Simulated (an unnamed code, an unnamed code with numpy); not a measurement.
# AlN: pressure against V/V0, fitted and tested on a withheld row

The database entry behind the starting cell differs from later determinations by our own check (inner coordinate u about 0.002 short), so it need not match the best structure at ambient conditions.

System: AlN, 2 Al and 2 N in the cell, space group P6_3mc. Cell as run: a = 3.107, b = 3.107, c = 4.978 Å, angles 90.0, 90.0, 120.0°, 4 atoms. From the study “AlN: band edges against volume”.

Method: DFT r2SCAN, scalar-relativistic, plane waves, PAW; PAW set soft_1 (unnamed code). Settings shared by all rows: cutoff 600 eV, 6×6×4 k-mesh. A parabola through the 5 volumes nearest rest with the conduction minimum at Γ gives dE_g/dlnV = -8.77 eV at V/V0 = 1, and the pressures give a bulk modulus of 211 GPa there, so the gap moves by 42 meV/GPa. Semilocal functionals usually give gaps that are too small, and light masses that are too light along with them.

Computed values, one withheld:

```tsv
V/V0	pressure (GPa)
0.88	34.08
0.91	23.65
0.94	14.61
0.96	9.26
0.98	4.41
1	0.00
1.02	-4.01
1.04	-7.65
1.06	?
```

What pressure should the row at V/V0 = 1.06 hold? Fit a suitable law to the other rows.

**Law.** The bulk modulus is B = −dP/d ln V, and it changes with volume, so the pressure is fitted as a parabola in u = ln(V/0.98). In symbols, P = c0 + c1 u + c2 u², with pressure in GPa.

**Fit.** Least squares on 8 rows gives c0 = 4.3776, c1 = -227.919 and c2 = 442.976.

```tsv
V/V0	u	computed	fit	computed − fit
0.88	-0.10763	34.08	34.040	0.040
0.91	-0.074108	23.65	23.701	-0.051
0.94	-0.041673	14.61	14.645	-0.035
0.96	-0.020619	9.26	9.265	-0.005
0.98	0	4.41	4.378	0.032
1	0.020203	0.00	-0.046	0.046
1.02	0.040005	-4.01	-4.031	0.021
1.04	0.059423	-7.65	-7.602	-0.048
```

At V = 0.98, where u = 0, the slope gives B = −dP/d ln V = 228 GPa. The fit crosses zero pressure at u = 0.02, V = 0.9998.

**Prediction.** At V/V0 = 1.06, u = 0.078472, so the law predicts -10.780 GPa. The computed value is -10.95 GPa, 0.170 below the prediction (1.6 % of it). The row lies beyond the fitted rows, so this is an extrapolation. The miss is 4.5 times the rms residual of the fit, 0.038.

Wall times in the study that this comes from, which may hold more runs than are used here (unnamed code, r2SCAN, AlN, 4 atoms, k-mesh 6×6×4, cutoff 600 eV), all on 4 threads of Intel Xeon at 2.50GHz (Skylake/Cascade Lake), shared host:

| run | dense mesh | runs | wall time |
| --- | --- | --- | --- |
| SCF | – | 1 | 11 s |
| cell relaxation | – | 11 | 16 to 42 s each |
| SCF, dense-mesh levels and bands, from a saved state | 18×18×8 | 9 | 16 to 24 s each |
| SCF and states at listed k-points, from a saved state | – | 15 | 4.9 to 19 s each |

Each time is that of one step. Some steps read the files of earlier runs, which need not all be listed here.

[Launcher and loader lines and one remark on files are left out of these logs.]

[Logs are printed without paths, hosts, clocks, repeated set-up lines and the standing remarks that a program may print on its own settings, such as how far it seeks lower states.]

[Hosts, paths, dates, database ids (printed as entryN), source tags and the programs' standing remarks are cut or masked in the printed files.]
